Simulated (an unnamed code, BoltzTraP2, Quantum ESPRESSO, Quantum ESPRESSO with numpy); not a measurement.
## LaN: band edges in two programs

Wanted: the same band-edge quantities of LaN from two programs at one cell.

Main program and level: Quantum ESPRESSO 7.5 and the unnamed code; DFT LDA, scalar-relativistic, plane waves, GBRV ultrasoft pseudopotentials, in the first sound run; inputs show where later runs differ.

Most raw output is cut from this account.

### 1. Set-up

The structure is tetragonal, space group P4/nmm (No. 129). Conventional cell: a = 4.359 Å, b = 4.359 Å, c = 3.550 Å, α = 90.00°, β = 90.00°, γ = 90.00°. La has 4 N at 2.40 Å nearest. Nearest to N lie 4 La at 2.40 Å. Farther neighbours and most contacts between anions are not listed.

### 2. Ground state, Quantum ESPRESSO

The self-consistent density of the unstrained cell, on which its band runs build.

The input, scf.in:

```
&control
   calculation = 'scf'
   prefix = 'x'
   outdir = './tmp'
   pseudo_dir = './pseudo'
   tprnfor = .true.
   tstress = .true.
/
&system
   ibrav = 0
   nat = 4
   ntyp = 2
   ecutwfc = 45.0
   ecutrho = 270.0
   occupations = 'fixed'
   nbnd = 18
/
&electrons
   conv_thr = 1.0d-12
   mixing_beta = 0.7
   electron_maxstep = 100
/
ATOMIC_SPECIES
 La    138.9055  La.upf
 N      14.0070  N.upf
CELL_PARAMETERS angstrom
     4.359285046    0.000000000    0.000000000
     0.000000000    4.359285046    0.000000000
     0.000000000    0.000000000    3.550002041
ATOMIC_POSITIONS crystal
 La     0.500000000   0.000000000   0.284665445
 La     0.000000000   0.500000000   0.715334555
 N      0.500000000   0.500000000   0.000000000
 N      0.000000000   0.000000000   0.000000000
K_POINTS automatic
 6 6 6 0 0 0
```

Command:

```sh
$ OMP_NUM_THREADS=1 mpirun -n 4 pw.x -nk 4 -in scf.in > scf.out
```

A gap read on the k-mesh alone can miss the band edges.

This step gave:

* free energy: -3334.9595 eV
* energy per atom: -833.7399 eV
* volume per atom: 16.87 Å³
* pressure: 0.04533 GPa
* gap on the ground-state mesh: 1.176 eV

At this level the gap is 1.18 eV on the k-mesh of the self-consistent run, which can miss the band edges.

### 3. Bands over the whole zone, Quantum ESPRESSO

A mesh of 14×14×16 points at fixed density shows where the extrema lie and feeds the interpolation.

nscf.in, as its differences from scf.in of step 2:

```diff
@@ -1,3 +1,4 @@
 &control
-   calculation = 'scf'
+  verbosity = 'high'
+   calculation = 'nscf'
    prefix = 'x'
@@ -5,6 +6,5 @@
    pseudo_dir = './pseudo'
-   tprnfor = .true.
-   tstress = .true.
 /
 &system
+  nbnd = 26
    ibrav = 0
@@ -15,5 +15,6 @@
    occupations = 'fixed'
-   nbnd = 18
 /
 &electrons
+  diago_full_acc = .true.
+  diago_thr_init = 1.0d-9
    conv_thr = 1.0d-12
@@ -35,2 +36,2 @@
 K_POINTS automatic
- 6 6 6 0 0 0
+ 14 14 16 0 0 0
```

Command:

```sh
$ OMP_NUM_THREADS=1 mpirun -n 4 pw.x -nk 4 -in nscf.in > nscf.out
```

Numbers from this step:

```
gap on the band mesh : 1.173 eV
```

### 4. Effective masses, Quantum ESPRESSO

The curvature is taken from levels at small steps around each extremum, in 13 directions and at two step lengths.

bands.in, as its differences from nscf.in of step 3:

```diff
@@ -2,3 +2,3 @@
   verbosity = 'high'
-   calculation = 'nscf'
+   calculation = 'bands'
    prefix = 'x'
@@ -35,3 +35,12 @@
  N      0.000000000   0.000000000   0.000000000
-K_POINTS automatic
- 14 14 16 0 0 0
+K_POINTS crystal
+ 159
+   0.000000000  0.000000000  0.000000000 1
+   0.005550414  0.000000000  0.000000000 1
+   0.000000000  0.005550414  0.000000000 1
+   0.000000000  0.000000000  0.004520003 1
+   0.003924735  0.003924735  0.000000000 1
+   0.003924735 -0.003924735  0.000000000 1
+   0.003924735  0.000000000  0.003196125 1
+   0.003924735  0.000000000 -0.003196125 1
+      [... 151 more points cut here ...]
```

Command:

```sh
$ OMP_NUM_THREADS=1 mpirun -n 4 pw.x -nk 4 -in bands.in > bands.out
```

Numbers from this step:

| Property | Result |
| --- | --- |
| gap | 1.165 eV |
| least direct gap at the extrema | 1.434 eV |

Principal masses from central differences at 0.008 and 0.03 1/Å; none where several bands meet, where no mass tensor could be fitted or where the gap at the point is too small for a parabola; 0.04 and 0.08 1/Å away from Γ, where the plane-wave count jumps with k. Band extrema:

```
      band     point      k1      k2  k3  valleys in the zone  degeneracy  E - E_VBM (eV)  direct gap there (eV)  m1 (m_e)  m2 (m_e)  m3 (m_e)  DOS mass of one valley (m_e)  conductivity mass (m_e)  non-parabolicity (1/eV)
conduction         Γ       0       0   0                    1           1           1.165                  1.434     0.394     0.394      1.65                         0.635                    0.528                        -
conduction  Γ-M 0.69  0.3453  0.3453   0                    4           1           1.716                  2.053     0.489     0.527      1.22                         0.679                     0.63                        -
   valence  Γ-M 0.39  0.1932  0.1932   0                    4           1               0                  1.927     0.466     0.984      1.09                         0.794                    0.736                        -
```

Cartesian directions of the cell. Directional masses, by row:

```
      band     point  branch from the edge  offset from the edge (eV)  m along 100 (m_e)  m along 010 (m_e)  m along 001 (m_e)  m along 110 (m_e)  m along 101 (m_e)  m along 011 (m_e)  m along 111 (m_e)
conduction         Γ                     1                          0              0.394              0.394               1.64              0.394              0.637              0.637              0.527
conduction  Γ-M 0.69                     1                          0              0.697              0.697              0.527               1.22                0.6                0.6              0.847
   valence  Γ-M 0.39                     1                          0               0.63               0.63               1.09              0.988              0.801              0.801               1.02
```

The refined gap is 1.165 eV, 11 meV under the value on the ground-state mesh, which misses an extremum. Spin–orbit coupling is left out, and with these heavy atoms it can move the edges and change the masses.

### 5. Transport from the interpolated bands, Quantum ESPRESSO

Boltzmann transport with one relaxation time: doping only moves the chemical potential, and τ drops out of the Seebeck and Hall coefficients.

This step: DFT LDA, scalar-relativistic, plane waves, GBRV ultrasoft pseudopotentials (Quantum ESPRESSO with numpy post-processing).

This step gave:

```yaml
hole_density_of_states_mass_at_300_k: 2 m_e, all valleys
electron_density_of_states_mass_at_300_k: 0.662 m_e, all valleys; rough where light
gap_used: 1.165 eV
```

Mean of the diagonal. Seebeck coefficient against n-type doping:

```
n-type doping (cm^-3)  300 K (μV/K)  600 K (μV/K)  900 K (μV/K)
               1.0e17          -638          -729          -316
               1.0e18          -440          -531          -573
               3.0e18          -347          -437          -493
               1.0e19          -247          -335          -392
               3.0e19          -163          -244          -300
               1.0e20         -88.1          -154          -205
               3.0e20         -45.4         -89.3          -134
               1.0e21         -25.6         -61.1         -96.4
```

Mean of the diagonal. Table of Seebeck coefficient by p-type doping:

```
p-type doping (cm^-3)  300 K (μV/K)  600 K (μV/K)  900 K (μV/K)
               1.0e17           810           893           354
               1.0e18           612           695           725
               3.0e18           517           600           650
               1.0e19           414           497           548
               3.0e19           321           403           454
               1.0e20           222           300           352
               3.0e20           138           210           260
               1.0e21          65.8           122           167
```

The hot, lightly doped rows show conduction by both carriers. Its onset is set by the gap, which a semilocal level does not get right.

Settings: bands on 14×14×16 points, 2051 star functions (5 a point), sums on 77×77×96; no shift of the gap.

### 6. Deformation potentials, Quantum ESPRESSO

Levels of different cells share no zero. Differences between bands need none; single edges are taken against the potential at the nuclei.

This step gave:

```yaml
modulus_for_uniform_scaling_voigt: 86.2 GPa
conduction_volume_potential: 4.769 eV, from the electrostatic potential at the nuclei
valence_volume_potential: 1.723 eV, from the electrostatic potential at the nuclei
bulk_modulus: 67.2 GPa
volume_deformation_potential_of_the_gap: 3.046 eV, dE_gap/dlnV
pressure_coefficient_of_the_gap: -82.6 meV/GPa
```

Central differences at +-0.01; hydro per unit volume strain; mean over a degenerate set; potential at the nuclei: smooth potential under a Gaussian of 0.2 Å, mean over atoms; neither reference gives absolute potentials. Deformation, by row:

```
strain        band     point  kx (Å⁻¹)  ky (Å⁻¹)  kz (Å⁻¹)  dE/d(strain), from the electrostatic potential at the nuclei (eV)  the same from the deepest semicore band (eV)  lowest branch less the mean (eV)  highest branch less the mean (eV)
 hydro  conduction         Γ         0         0         0                                                              4.769                                             -                                 -                                  -
 hydro  conduction  Γ-M 0.69    -0.498    -0.498         0                                                              1.365                                             -                                 -                                  -
 hydro     valence  Γ-M 0.39    -0.278    -0.278         0                                                              1.723                                             -                                 -                                  -
    zz  conduction         Γ         0         0         0                                                              8.657                                             -                                 -                                  -
    zz  conduction  Γ-M 0.69    -0.498    -0.498         0                                                               2.46                                             -                                 -                                  -
    zz     valence  Γ-M 0.39    -0.278    -0.278         0                                                              0.058                                             -                                 -                                  -
```

One per cent more volume, by uniform scaling, moves the gap of 1.17 eV by +30 meV.

### 7. Zone-centre phonons and dielectric response, Quantum ESPRESSO

The response to fields and displacements at Γ gives ε∞, the Born charges and the optical modes.

This step: DFT LDA, scalar-relativistic, plane waves, GBRV ultrasoft pseudopotentials (Quantum ESPRESSO 7.5).

The input, ph.in:

```
phonons
&inputph
   prefix = 'x'
   outdir = './tmp'
   fildyn = 'g.dyn'
   tr2_ph = 1.0d-16
   epsil = .true.
/
0.000000000 0.000000000 0.000000000
```

scf.in is that of step 2.

Command:

```sh
$ OMP_NUM_THREADS=1 mpirun -n 4 ph.x -nk 4 -in ph.in > ph.out
```

ε∞:

```
11.05  0.00  0.00
 0.00 11.05  0.00
 0.00  0.00  8.20
```

Born charge (rows field, columns displacement), before the sum rule (e), principal values of the symmetric part by kind of site:

```
atom  atoms with these values    low  middle   high   mean
 La1                        2   2.86    4.77   4.77   4.13
  N3                        2  -4.79   -4.79  -2.86  -4.15
```

In full for N3:

```
-4.79  0.00  0.00
 0.00 -4.79  0.00
 0.00  0.00 -2.86
```

Normalised displacements of the dynamical-matrix file; no sum rule. The modes at Γ (shares of kinetic energy by element, %) (negative means imaginary):

```
mode  frequency (cm⁻¹)          symmetry  La %  N %
   1              -5.7   E_u X_5' M_5' I    91    9
   2              -5.7   E_u X_5' M_5' I    91    9
   3              -5.5  A_2u X_4' M_4' I    91    9
   4             158.5     E_g X_5 M_5 R   100    0
   5             158.5     E_g X_5 M_5 R   100    0
   6             162.0    A_1g X_1 M_1 R   100    0
   7             241.7    B_1g X_2 M_2 R     0  100
   8             279.8   E_u X_5' M_5' I     9   91
   9             279.8   E_u X_5' M_5' I     9   91
  10             346.5  A_2u X_4' M_4' I     9   91
  11             433.2     E_g X_5 M_5 R     0  100
  12             433.2     E_g X_5 M_5 R     0  100
```

Displacements in mode 5 (158.5 cm⁻¹), the largest set to 1:
```
La1  1.00  0.02  0.00
La2 -1.00 -0.02  0.00
N3   0.01  0.00  0.00
N4  -0.01  0.00  0.00
```

Displacements in mode 12 (433.2 cm⁻¹), the largest set to 1:
```
La1  0.00  0.00  0.00
La2  0.00  0.00  0.00
N3  -1.00  0.09  0.00
N4   1.00 -0.09  0.00
```

The principal values of the ε∞ are 8.20, 11.05 and 11.05. Mean Born charge (rows field, columns displacement), before the sum rule: La1 4.13, N3 -4.15 e.

### 8. Modes, infrared intensities and the static constant, Quantum ESPRESSO

The dynamical matrix is diagonalised with the sum rule, and the modes' dipoles give the ionic part of the static constant.

The input, dynmat.in:

```
&input
   fildyn = 'g.dyn'
   asr = 'simple'
   fileig = 'dynmat.eig'
   lperm = .true.
/
```

Command:

```sh
$ dynmat.x -in dynmat.in > dynmat.out
```

Unit eigenvectors of the mass-weighted matrix after the sum rule; no LO-TO term. Modes at Γ, with each element's share of the kinetic energy:

```
mode  frequency (cm⁻¹)          symmetry  La %  N %
   1               0.0   E_u X_5' M_5' I    91    9
   2               0.0   E_u X_5' M_5' I    91    9
   3               0.0  A_2u X_4' M_4' I    91    9
   4             158.6     E_g X_5 M_5 R   100    0
   5             158.6     E_g X_5 M_5 R   100    0
   6             162.0    A_1g X_1 M_1 R   100    0
   7             241.9    B_1g X_2 M_2 R     0  100
   8             280.0   E_u X_5' M_5' I     9   91
   9             280.0   E_u X_5' M_5' I     9   91
  10             346.6  A_2u X_4' M_4' I     9   91
  11             433.4     E_g X_5 M_5 R     0  100
  12             433.4     E_g X_5 M_5 R     0  100
```

Each mode apart, no LO-TO term. Infrared lines, with heights relative to the strongest:

```
position (cm⁻¹)  lines merged             label  IR intensity, relative
            159             2     E_g X_5 M_5 R                     0.0
            162             1    A_1g X_1 M_1 R                     0.0
            242             1    B_1g X_2 M_2 R                     0.0
            280             2   E_u X_5' M_5' I                     100
            347             1  A_2u X_4' M_4' I                      18
            433             2     E_g X_5 M_5 R                     0.0
```

ε₀ (ions relaxed, fixed cell):

```
44.42  0.00  0.00
 0.00 44.42  0.00
 0.00  0.00 16.02
```

The highest mode in this list at Γ, 433.4 cm⁻¹, is mostly motion of N (100 % of the kinetic energy). The strongest infrared line lies at 280 cm⁻¹ (E_u X_5' M_5' I), followed by 347 (A_2u X_4' M_4' I).

### 9. Bands over the whole zone, the unnamed code

This step: DFT LDA, scalar-relativistic, plane waves, PAW (unnamed code).

The input, input.yaml:

```yaml
crystal:
  lattice:
    - [4.359285046, 0.0, 0.0]
    - [0.0, 4.359285046, 0.0]
    - [0.0, 0.0, 3.550002041]
  atoms:
    - { symbol: La, position: [0.5, 0.0, 0.2842102624] }
    - { symbol: La, position: [0.0, 0.5, 0.7157897376] }
    - { symbol: "N", position: [0.5, 0.5, 0.0] }
    - { symbol: "N", position: [0.0, 0.0, 0.0] }
kpoints:
  mp_grid: { grid: [6, 6, 8] }
  band_path:
    path:
      - [[0.0, 0.0, 0.0], [0.0, 0.5, 0.0], [0.5, 0.5, 0.0], [0.0, 0.0, 0.0], [0.0, 0.0, 0.5], [0.0, 0.5, 0.5], [0.5, 0.5, 0.5], [0.0, 0.0, 0.5]]
      - [[0.0, 0.5, 0.0], [0.0, 0.5, 0.5]]
      - [[0.5, 0.5, 0.0], [0.5, 0.5, 0.5]]
    npoints: 8
hamiltonian:
  xc: lda
scf:
  occupations: { method: gaussian, width: 0.01 }
  n_extra_bands: 10
output:
  eigenvalues: true
  boltztrap: { nscf_kmesh: [14, 14, 16] }
checkpoint:
  read: start.run
  write: ck
  compress: false
  write_wavefunctions: false
  write_every: 100000
```

Command:

```sh
$ dft run input.yaml --threads 4 --pin off --max-ram 9216MiB --backend cpu --events-out ev --progress --plain --runs-dir out
```

It took 6.4 s on 4 threads; peak memory 0.5 GiB.

Numbers from this step:

| Quantity | Value |
| --- | --- |
| free energy | -12905.2753 eV |
| energy per atom | -3226.3188 eV |
| gap on the ground-state mesh | 1.209 eV |
| direct gap on the ground-state mesh | 1.472 eV |

Electronic bands along the path, in eV, zero at the Fermi level of the run; v1 is the highest filled band, c1 the lowest empty one:

```
    point     v4     v3     v2     v1    c1    c2    c3    c4
        Γ  -1.83  -1.77  -0.87  -0.87  0.60  1.72  1.81  2.36
  halfway  -2.08  -1.75  -1.28  -1.14  1.32  1.62  1.88  2.35
        X  -1.82  -1.82  -1.59  -1.59  1.53  1.53  2.08  2.08
  halfway  -2.34  -2.34  -1.49  -1.49  1.51  1.51  2.36  2.36
        M  -2.14  -2.14  -1.37  -1.37  1.28  1.28  2.15  2.15
  halfway  -2.35  -2.29  -2.17  -0.65  1.25  1.80  2.04  2.35
        Γ  -1.83  -1.77  -0.87  -0.87  0.60  1.72  1.81  2.36
  halfway  -2.58  -2.58  -1.44  -1.44  1.01  1.93  2.71  2.74
        Z  -3.00  -3.00  -2.18  -2.18  1.68  2.28  2.68  3.09
  halfway  -3.30  -2.76  -1.97  -1.40  2.25  2.70  2.71  2.85
        R  -2.73  -2.73  -1.91  -1.91  2.64  2.64  2.92  2.92
  halfway  -1.97  -1.97  -1.78  -1.78  2.50  2.50  2.64  2.64
        A  -1.89  -1.89  -1.80  -1.80  2.19  2.19  2.32  2.32
  halfway  -2.48  -2.25  -1.84  -1.32  2.32  2.74  2.78  2.83
        Z  -3.00  -3.00  -2.18  -2.18  1.68  2.28  2.68  3.09
jump to X  -1.82  -1.82  -1.59  -1.59  1.53  1.53  2.08  2.08
  halfway  -2.60  -2.60  -2.04  -2.04  2.17  2.17  2.71  2.71
        R  -2.73  -2.73  -1.91  -1.91  2.64  2.64  2.92  2.92
jump to M  -2.14  -2.14  -1.37  -1.37  1.28  1.28  2.15  2.15
  halfway  -2.02  -2.02  -1.67  -1.67  2.18  2.18  2.60  2.60
        A  -1.89  -1.89  -1.80  -1.80  2.19  2.19  2.32  2.32
```

The path shows an indirect gap of 1.20 eV (valence top between M and Γ, conduction bottom at Γ). The least direct gap is 1.47 eV.

### 10. Effective masses, the unnamed code

input.yaml, the sections that differ from step 9:

```yaml
kpoints:
  mp_grid: { grid: [6, 6, 8] }
output:
  eigenvalues: true
  eigenstates:
    kpoints:
      - [0.0, 0.0, 0.0]
      - [0.005550414, 0.0, 0.0]
      - [0.0, 0.005550414, 0.0]
      - [0.0, 0.0, 0.004520003]
      - [0.003924735, 0.003924735, 0.0]
      - [0.003924735, -0.003924735, 0.0]
      - [0.003924735, 0.0, 0.003196125]
      - [0.003924735, 0.0, -0.003196125]
      [... 151 more points cut here ...]
# crystal, hamiltonian, scf, checkpoint: as in step 9
```

Run time: 3.5 s. Hardware: 4 threads; peak memory 0.4 GiB; 13 s of CPU time.

Numbers from this step:

* gap: 1.198 eV
* least direct gap at the extrema: 1.472 eV

Principal masses from central differences at 0.008 and 0.03 1/Å; none where several bands meet, where no mass tensor could be fitted or where the gap at the point is too small for a parabola. Band extrema:

```
      band     point      k1      k2  k3  valleys in the zone  degeneracy  E - E_VBM (eV)  direct gap there (eV)  m1 (m_e)  m2 (m_e)  m3 (m_e)  DOS mass of one valley (m_e)  conductivity mass (m_e)  non-parabolicity (1/eV)
conduction         Γ       0       0   0                    1           1           1.198                  1.472     0.418     0.418      1.74                         0.672                    0.559                        -
conduction  Γ-M 0.69   0.344   0.344   0                    4           1            1.74                  2.074     0.513     0.549      1.27                         0.709                    0.658                        -
   valence  Γ-M 0.39  0.1931  0.1931   0                    4           1               0                  1.926     0.478     0.965      1.11                           0.8                    0.744                        -
```

Cartesian directions of the cell. Directional masses, by row:

```
      band     point  branch from the edge  offset from the edge (eV)  m along 100 (m_e)  m along 010 (m_e)  m along 001 (m_e)  m along 110 (m_e)  m along 101 (m_e)  m along 011 (m_e)  m along 111 (m_e)
conduction         Γ                     1                          0              0.417              0.417               1.73              0.417              0.674              0.674              0.559
conduction  Γ-M 0.69                     1                          0              0.732              0.732              0.551               1.27              0.626              0.626              0.881
   valence  Γ-M 0.39                     1                          0              0.637              0.637                1.1              0.974              0.804              0.804               1.01
```

The refined gap is 1.198 eV, 11 meV under the value on the ground-state mesh, which misses an extremum. Spin–orbit coupling is left out, and with these heavy atoms it can move the edges and change the masses.

(Part 1 of 2 ends here.)

[Launcher and loader lines and one remark on files are left out of these logs.]

[Logs are printed without paths, hosts, clocks, repeated set-up lines and the standing remarks that a program may print on its own settings, such as how far it seeks lower states.]

[Hosts, paths, dates, database ids (printed as entryN), source tags and the programs' standing remarks are cut or masked in the printed files.]
